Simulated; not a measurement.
# The gap of SnO2 (Cassiterite): a ladder of methods and an error budget, part 3 of 3

Wanted: the gap of SnO2 (Cassiterite) by functionals, hybrids and G0W0, carried to the basis limit, with what remains uncertain.

Density functionals, hybrids, G0W0, plane waves, PAW. Known limits of the many-body steps: not at the basis limit; no spin-orbit coupling; coarse k mesh.

So far. Step 11 (G0W0, 4×4×6 mesh, 566 empty bands, screening to 230 eV): Against the run with 4×4×6 mesh, 263 empty bands, screening to 138 eV, the gap moves by +0.04 eV. Step 12 (G0W0@PBE, 4×4×4 mesh, 263 empty bands, screening to 138 …): Against the run with 4×4×6 mesh, 263 empty bands, screening to 138 eV, the gap moves by −0.014 eV.

In doubt: masses and optical values from hybrid runs of this build are listed as unsure (step 13), which bears on the screening that GW takes from such a start.

## Step 13: G0W0@HSE06, 4×4×6 mesh, 566 empty bands, screening to 230 eV

The same correction from a different start measures what one shot leaves open. Bands and cutoff differ from the step before, so it is read against an earlier run that matches them.

This step: G0W0 on HSE06, plane waves, PAW.

Contents of input.yaml:

```yaml
crystal:
  lattice:
    - [4.738, 0.0, 0.0]
    - [0.0, 4.738, 0.0]
    - [0.0, 0.0, 3.1865]
  atoms:
    - { symbol: Sn, position: [0.0, 0.0, 0.0] }
    - { symbol: Sn, position: [0.5, 0.5, 0.5] }
    - { symbol: O, position: [0.3071, 0.3071, 0.0] }
    - { symbol: O, position: [0.1929, 0.8071, 0.5] }
    - { symbol: O, position: [0.6929, 0.6929, 0.0] }
    - { symbol: O, position: [0.8071, 0.1929, 0.5] }
kpoints:
  mp_grid: { grid: [4, 4, 6] }
hamiltonian:
  xc: hse06
  pseudopotentials: { kind: paw, paw: { folder: "./paw" } }
scf:
  occupations: { method: fixed }
gw:
  n_empty_bands: 566
  ecut_chi: 230.0
  qp_bands: [v2, c2]
  qp_kpoints: band_edges
  screening: { model: contour_deformation }
```

Started as:

```console
$ dft run input.yaml --threads 3 --pin off --max-ram 92160MiB --backend cuda --events-out ev --progress --plain --runs-dir out --devices 1 --max-vram 13GiB
```

Numbers of over 12 decimals in the logs are rounded to 6 here.

Output:

```text
GPUs: using 1 of 1 available (devices: 1).
[...]
GPU FFT provider: cuFFT
GPU libraries: cuBLAS 13.8.2, cuFFT 12.4.0, cuSOLVER 12.3.4
Crystal: 6 atoms, lattice volume = 71.533 Å³
Basis set: ecut = 420 eV, 1411 PW (Γ)
Bands: 32, of which v1, the nominal top of the filled ones, is band 26 counted from 1 (25 counted from 0)
Symmetry: 16 space group operations
[...]
k-points: 24 of 96
[...]
1    27     12.7596   -14.6895    -3.6191   -18.8529  0.8411    13.3053    13.3039  root
     1    28     17.0205   -12.3736    -4.7003   -17.6741  0.8298    17.6237    17.6208  root
[...]
23    25      7.3173   -26.6351     4.5399   -21.7409  0.7848     6.9617     6.9630  root
    23    26      7.3173   -26.6351     4.5399   -21.7409  0.7848     6.9617     6.9630  root
    23    27     15.1390   -12.6700    -4.3422   -17.5876  0.8437    15.7163    15.7144  root
    23    28     15.1390   -12.6700    -4.3422   -17.5876  0.8437    15.7163    15.7144  root
[key lines of the parts left out:]
Free energy (F): -14325.702758 eV
Fermi energy:    8.220858 eV
```

Elapsed: 2 min, on 1 × NVIDIA H100 80GB HBM3 (shared by 6 runs) with 3 threads of AMD EPYC 7R13 (Zen 3), shared host; peak memory 3.1 GiB.

Numbers from this step:

| Property | Result |
| --- | --- |
| bands summed | 592 |
| RPA ε∞ on this mesh (eigenvalues) | 3.319, 3.319, 3.624 |
| plane waves in the screening matrix | 563 |
| G0W0 gap on the mesh | 3.754 eV |
| k of the valence top | 0, 0, 0 |
| k of the conduction bottom | 0, 0, 0 |
| starting gap on the mesh | 3.039 eV |
| least direct G0W0 gap on the computed points | 3.754 eV |

Against the run with 4×4×6 mesh, 566 empty bands, screening to 230 eV on PBE, the gap moves by +0.91 eV, while the start moved by +1.76 eV.

## Step 14: G0W0@PBE, 4×4×6 mesh, 566 empty bands, screening to 230 eV, plasmon pole

A plasmon pole stands in for the full frequency dependence of the screening; this run shows what that costs in accuracy.

This step: G0W0 on PBE, plane waves, PAW.

Changes to input.yaml since step 13:

```diff
@@ -15,3 +15,3 @@
 hamiltonian:
-  xc: hse06
+  xc: pbe
   pseudopotentials: { kind: paw, paw: { folder: "./paw" } }
@@ -24,2 +24,2 @@
   qp_kpoints: band_edges
-  screening: { model: contour_deformation }
+  screening: { model: godby_needs }
```

Output:

```text
GPUs: using 1 of 1 available (devices: 1).
[...]
GPU FFT provider: cuFFT
GPU libraries: cuBLAS 13.8.2, cuFFT 12.4.0, cuSOLVER 12.3.4
Crystal: 6 atoms, lattice volume = 71.533 Å³
Basis set: ecut = 420 eV, 1411 PW (Γ)
Bands: 32, of which v1, the nominal top of the filled ones, is band 26 counted from 1 (25 counted from 0)
Symmetry: 16 space group operations
[...]
k-points: 24 of 96
[...]
1    28     16.2369   -13.1489    -4.8557   -19.1791  0.8231    17.4181    17.4114  root
[...]
23    25      8.7330   -26.6295     5.2165   -20.3070  0.7829     7.6188     7.6270  root
    23    26      8.7330   -26.6295     5.2165   -20.3070  0.7829     7.6188     7.6270  root
    23    27     14.5098   -13.3359    -4.3706   -18.6936  0.8337    15.4997    15.4969  root
    23    28     14.5098   -13.3359    -4.3706   -18.6936  0.8337    15.4997    15.4969  root
[key lines of the parts left out:]
SCF converged after 8 iterations
Free energy (F): -14318.020851 eV
Fermi energy:    9.564227 eV
```

Run time: 55 s. Hardware: 1 × NVIDIA H100 80GB HBM3 (shared by 6 runs) with 3 threads; peak memory 3.8 GiB; 85 s of CPU time.

Numbers from this step:

```
bands summed                                 : 592
plasmon-pole fit frequency                   : 31.66 eV
RPA ε∞ on this mesh (eigenvalues)            : 4.312, 4.312, 4.538
plane waves in the screening matrix          : 563
G0W0 gap on the mesh                         : 2.901 eV
k of the valence top                         : 0, 0, 0
k of the conduction bottom                   : 0, 0, 0
starting gap on the mesh                     : 1.283 eV
least direct G0W0 gap on the computed points : 2.901 eV
```

Against the run with 4×4×6 mesh, 566 empty bands, screening to 230 eV, the gap moves by +0.06 eV.

## Step 15: G0W0@PBE, 4×4×6 mesh, 839 empty bands, screening to 299 eV, hard PAW files

Other atomic data (hard PAW) test the pseudisation: the cutoff goes from 420 to 930 eV and the valence electrons from 52 to 68, which opens shells that were frozen. Bands and screening cutoff change too, so the step is no clean test of the files.

input.yaml, the sections that differ from step 14:

```yaml
hamiltonian:
  xc: pbe
  pseudopotentials: { kind: paw, source: dft }
gw:
  n_empty_bands: 839
  ecut_chi: 299.0
  qp_bands: [v2, c2]
  qp_kpoints: band_edges
  screening: { model: contour_deformation }
# crystal, kpoints, scf: as in step 14
```

Output:

```text
GPUs: using 1 of 1 available (devices: 1).
[...]
GPU FFT provider: cuFFT
GPU libraries: cuBLAS 13.8.2, cuFFT 12.4.0, cuSOLVER 12.3.4
Crystal: 6 atoms, lattice volume = 71.533 Å³
Basis set: ecut = 930 eV, 4587 PW (Γ)
Bands: 41, of which v1, the nominal top of the filled ones, is band 34 counted from 1 (33 counted from 0)
Symmetry: 16 space group operations
[...]
k-points: 24 of 96
[...]
1    36     17.8033   -13.1252    -5.1680   -19.1581  0.7885    18.6815    18.6681  root
[...]
23    33     10.3000   -26.6274     4.9985   -20.3023  0.7425     8.9338     8.9734  root
    23    34     10.3000   -26.6274     4.9985   -20.3023  0.7425     8.9338     8.9734  root
    23    35     16.0731   -13.3208    -4.6007   -18.6828  0.8089    16.8416    16.8344  root
    23    36     16.0731   -13.3208    -4.6007   -18.6828  0.8089    16.8416    16.8344  root
[key lines of the parts left out:]
SCF converged after 8 iterations
Free energy (F): -21719.985827 eV
Fermi energy:    11.134553 eV
```

It took 2 min on 1 × NVIDIA H100 80GB HBM3 (shared by 6 runs) with 3 threads; peak memory 6 GiB.

Numbers from this step:

```
bands summed                                 : 873
RPA ε∞ on this mesh (eigenvalues)            : 4.300, 4.300, 4.522
plane waves in the screening matrix          : 825
G0W0 gap on the mesh                         : 2.999 eV
k of the valence top                         : 0, 0, 0
k of the conduction bottom                   : 0, 0, 0
starting gap on the mesh                     : 1.287 eV
least direct G0W0 gap on the computed points : 2.999 eV
```

Against the run with 4×4×6 mesh, 566 empty bands, screening to 230 eV, the gap moves by +0.15 eV.

## Step 16: G0W0@LDA, 4×4×6 mesh, 566 empty bands, screening to 230 eV

This step: G0W0 on LDA, plane waves, PAW.

Changes to input.yaml since step 15:

```diff
@@ -15,4 +15,4 @@
 hamiltonian:
-  xc: pbe
-  pseudopotentials: { kind: paw, source: dft }
+  xc: lda
+  pseudopotentials: { kind: paw, paw: { folder: "./paw" } }
 scf:
@@ -20,4 +20,4 @@
 gw:
-  n_empty_bands: 839
-  ecut_chi: 299.0
+  n_empty_bands: 566
+  ecut_chi: 230.0
   qp_bands: [v2, c2]
```

Output:

```text
[...]
GPUs: using 1 of 1 available (devices: 1).
[...]
GPU FFT provider: cuFFT
GPU libraries: cuBLAS 13.8.2, cuFFT 12.4.0, cuSOLVER 12.3.4
Crystal: 6 atoms, lattice volume = 71.533 Å³
Basis set: ecut = 420 eV, 1411 PW (Γ)
Bands: 32, of which v1, the nominal top of the filled ones, is band 26 counted from 1 (25 counted from 0)
Symmetry: 16 space group operations
[...]
k-points: 24 of 96
[...]
1    28     15.6187   -13.2454    -5.1761   -19.7162  0.7859    16.9459    16.9134  root
[...]
23    25      8.3526   -26.5332     5.1457   -20.4104  0.7401     7.3525     7.3755  root
    23    26      8.3526   -26.5332     5.1457   -20.4104  0.7401     7.3525     7.3755  root
    23    27     13.9137   -13.4744    -4.6037   -19.2489  0.8063    15.1053    15.0846  root
    23    28     13.9137   -13.4744    -4.6037   -19.2489  0.8063    15.1053    15.0846  root
[key lines of the parts left out:]
SCF converged after 7 iterations
Free energy (F): -13980.536036 eV
Fermi energy:    9.195688 eV
```

It took 58 s on 1 × NVIDIA H100 80GB HBM3 (shared by 6 runs) with 3 threads; peak memory 2.8 GiB.

Numbers from this step:

| Quantity | Value |
| --- | --- |
| bands summed | 592 |
| RPA ε∞ on this mesh (eigenvalues) | 4.510, 4.510, 4.707 |
| plane waves in the screening matrix | 563 |
| G0W0 gap on the mesh | 2.838 eV |
| k of the valence top | 0, 0, 0 |
| k of the conduction bottom | 0, 0, 0 |
| starting gap on the mesh | 1.139 eV |
| least direct G0W0 gap on the computed points | 2.838 eV |

Against the run with 4×4×6 mesh, 566 empty bands, screening to 230 eV on HSE06, the gap moves by −0.92 eV, while the start moved by −1.90 eV.

## Step 17: The ladder

Times are wall times on 1 × NVIDIA H100 80GB HBM3 (shared by 6 runs) with 3 threads of AMD EPYC 7R13 (Zen 3), shared host. The host was busy with other work, so they are no guide to cost. G0W0 rows are gaps on the mesh, lowered by the amount that the mesh misses the start's edges, a rough step that assumes the same correction there.

| level | gap (eV) | least direct gap (eV) | time |
| --- | --- | --- | --- |
| PBE | 1.28 | 1.28 | 14 s |
| LDA | 1.14 | 1.14 | 8.1 s |
| PBE+SOC | 1.29 | 1.29 | 19 s |
| HSE06 | 3.04 | 3.04 | 35 s |
| PBE0 | 3.76 | 3.76 | 25 s |
| DDH-PBE0 | 3.50 | 3.50 | 64 s |
| G0W0@PBE (93 empty bands) | 2.74 | - | 23 s |
| G0W0@PBE (263 empty bands) | 2.81 | - | 44 s |
| G0W0@PBE (566 empty bands) | 2.84 | - | 48 s |
| G0W0@PBE (263 empty bands, 4×4×4) | 2.79 | - | 29 s |
| G0W0@HSE06 (566 empty bands) | 3.75 | - | 2 min |
| G0W0@PBE (566 empty bands, plasmon pole) | 2.90 | - | 55 s |
| G0W0@PBE (839 empty bands, hard PAW) | 3.00 | - | 2 min |
| G0W0@LDA (566 empty bands) | 2.84 | - | 58 s |

## Step 18: Adding up the best estimate

| term | eV | running total (eV) |
| --- | --- | --- |
| G0W0 on the mesh, top rung | 2.844 | 2.844 |
| to the limit, by a line in one over the bands through the two top rungs | +0.034 | 2.878 |
| spin-orbit change, from PBE | +0.006 | 2.884 |

Changes that are not added in, each against a run with equal bands and cutoff:

| change | eV |
| --- | --- |
| the coarser 4×4×4 mesh (change of the correction alone) | −0.01 |
| start HSE06 | +0.91 |
| plasmon pole in place of full frequency | +0.06 |
| start LDA | −0.01 |

## Step 19: Outcome

| Quantity | Value |
| --- | --- |
| PBE gap | 1.28 eV, direct |
| HSE06 | 3.04 eV |
| PBE0 | 3.76 eV |
| DDH-PBE0 | 3.50 eV |
| G0W0, top rung on the mesh | 2.84 eV |
| best estimate, G0W0@PBE with spin-orbit change | 2.88 eV |
| GW settings of the top rung | 4×4×6 mesh, 566 empty bands, screening to 230 eV |
| known limits | one-shot GW, static lattice |

The best estimate for G0W0@PBE is 2.88 eV, direct on the mesh, against 1.29 eV at the start (both with spin-orbit coupling). The pair of rungs below gives a limit −0.02 eV away. On hard PAW files with 873 bands the gap on the mesh is 3.00 eV, against a limit of 2.88 eV on default PAW files, so the softer files leave the limit too low. Of the changes left open the largest, +0.91 eV, comes from starting at HSE06. Among the functionals HSE06 comes nearest: +0.16 eV from the estimate without its spin-orbit term (2.88 eV). That ranking leans on the start chosen for G0W0. The RPA ε∞ on the GW mesh averages 4.4 against 4.5 from perturbation theory, which takes a denser mesh of its own and holds the xc response as well. All runs took 12 min, 71 % of it in G0W0. Against experiment, by the best estimate: the gap of 2.88 eV lies −0.72 eV from the measured 3.6 eV (kind not stated, quoted 2022). The calculation has static nuclei and no excitons; a measured gap holds zero-point and thermal motion, which mostly lowers it. Against the values above the computed gap that would widen the miss. An edge that is forbidden or weak in absorption could explain it, and so could too strong a screening: the start's gap is only 1.28 eV, and one shot does not repair that. Since the estimate itself misses experiment by 0.72 eV, nearness to it is no verdict on a functional.

[Paths, hosts, dates, memory and timing lines, banners, echoed tables and standing remarks are left out of the program output.]

[Logs are printed without paths, hosts, clocks, repeated set-up lines and the standing remarks that a program may print on its own settings, such as how far it seeks lower states.]

[Runs of the session that timed out or met a known fault of the program may be left out.]

[Cells called generated may have been cut or substituted from an entry of the Crystallography Open Database or the Materials Project.]

[Hosts, paths, dates, database ids (printed as entryN), source tags and the programs' standing remarks are cut or masked in the printed files.]
